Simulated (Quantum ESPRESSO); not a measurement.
## Hf: vibrational entropy S against temperature, fitted and tested on a withheld row

This is not the structure that Hf takes at ambient pressure and room temperature (hexagonal, No. 194); it is a model or a phase of other conditions.

System: Hf, 1 Hf in the cell, space group Fm-3m. Cell as run: a = 3.072, b = 3.072, c = 3.072 Å, angles 60.0, 60.0, 60.0°, 1 atoms. From the study “Hf (Fm-3m): from the cell to the phonon bands”.

Method: DFT LDA, scalar-relativistic, plane waves, PseudoDojo norm-conserving pseudopotentials (Quantum ESPRESSO 7.5). Settings shared by all rows: cutoff 64 Ry, 16×16×16 k-mesh, Marzari-Vanderbilt occupations, smearing width 0.02 Ry, 4×4×4 q-mesh, acoustic sum rule “crystal”, DOS mesh 18×18×18. These are harmonic frequencies at zero temperature: anharmonic shifts and linewidths and thermal expansion are left out. Spin-orbit coupling is left out, which can matter for the heavy elements here.

Harmonic thermodynamic functions per atom, summed over the density of states scaled to three modes an atom; melting is ignored.

Results; the value marked ? is withheld:

| temperature (K) | vibrational entropy S (J/mol-atom/K) |
| --- | --- |
| 0 | 0.00 |
| 50 | 9.34 |
| 100 | 22.58 |
| 200 | 38.68 |
| 300 | 48.56 |
| 400 | 55.65 |
| 500 | 61.18 |
| 600 | 65.71 |
| 700 | ? |
| 800 | 72.86 |
| 900 | 75.80 |
| 1000 | 78.42 |

Q: Choose a law, fit it, and give the withheld vibrational entropy S (temperature = 700 K).

**Law.** At high temperature the harmonic entropy is S = 3R [ln(T/θ₀) + 1] + b/T², with kθ₀ the geometric mean of ħω, so S − 3R ln T is a straight line in 1/T² (3R = 24.943 J/(mol K), T in K). Only rows from 300 K up are used. In symbols, S − 3R ln T = c0 + c1 (10⁴/T²), with vibrational entropy S in J/mol-atom/K.

**Fit.** Least squares on 7 rows: the means are 0.0399084 for 10⁴/T² and -93.8327 for S − 3R ln T; the sums about the means are Sxx = 0.00797109 and Sxy = 0.0133728. So c1 = Sxy/Sxx = 1.6777 and c0 = -93.8327 − c1 × 0.0399084 = -93.8996.

| temperature (K) | 10⁴/T² | S − 3R ln T | computed | fit | computed − fit |
| --- | --- | --- | --- | --- | --- |
| 300 | 0.11111 | -93.7117 | 48.56 | 48.559 | 0.001 |
| 400 | 0.0625 | -93.7975 | 55.65 | 55.653 | -0.003 |
| 500 | 0.04 | -93.8335 | 61.18 | 61.181 | -0.001 |
| 600 | 0.027778 | -93.8512 | 65.71 | 65.708 | 0.002 |
| 800 | 0.015625 | -93.8769 | 72.86 | 72.864 | -0.004 |
| 900 | 0.012346 | -93.8749 | 75.80 | 75.796 | 0.004 |
| 1000 | 0.01 | -93.8829 | 78.42 | 78.420 | 0.000 |

The intercept is 3R (1 − ln θ₀), so θ₀ = exp(1 − c0/3R) = 117 K, or 81.5 cm⁻¹.

**Prediction.** At temperature = 700 K, 10⁴/T² = 0.020408, the fit gives S − 3R ln T = -93.8654, so the law predicts 69.541 J/mol-atom/K. The computed value is 69.54 J/mol-atom/K, within one unit of its last digit of the prediction. The row lies between fitted rows, so this is an interpolation.

Measured cost of this study's runs, whether or not they are used above (LDA, Hf, 1 atom, k-mesh 16×16×16, cutoff 64 Ry), on shared hosts:

| program | run | q-mesh | hardware | wall time |
| --- | --- | --- | --- | --- |
| Quantum ESPRESSO's pw.x | SCF | – | 4 MPI ranks of Intel Xeon at 2.70GHz | 10 s |
| Quantum ESPRESSO's ph.x | phonons by linear response | 4×4×4 | 4 MPI ranks of Intel Xeon at 2.70GHz | 40 min |
| Quantum ESPRESSO's matdyn.x | phonon density of states | 4×4×4 | 1 thread of Intel Xeon at 2.70GHz | 3.8 s |

Each time is that of one step. Some steps read the files of earlier runs, which need not all be listed here.

[Hosts, paths, dates, database ids (printed as entryN), source tags and the programs' standing remarks are cut or masked in the printed files.]
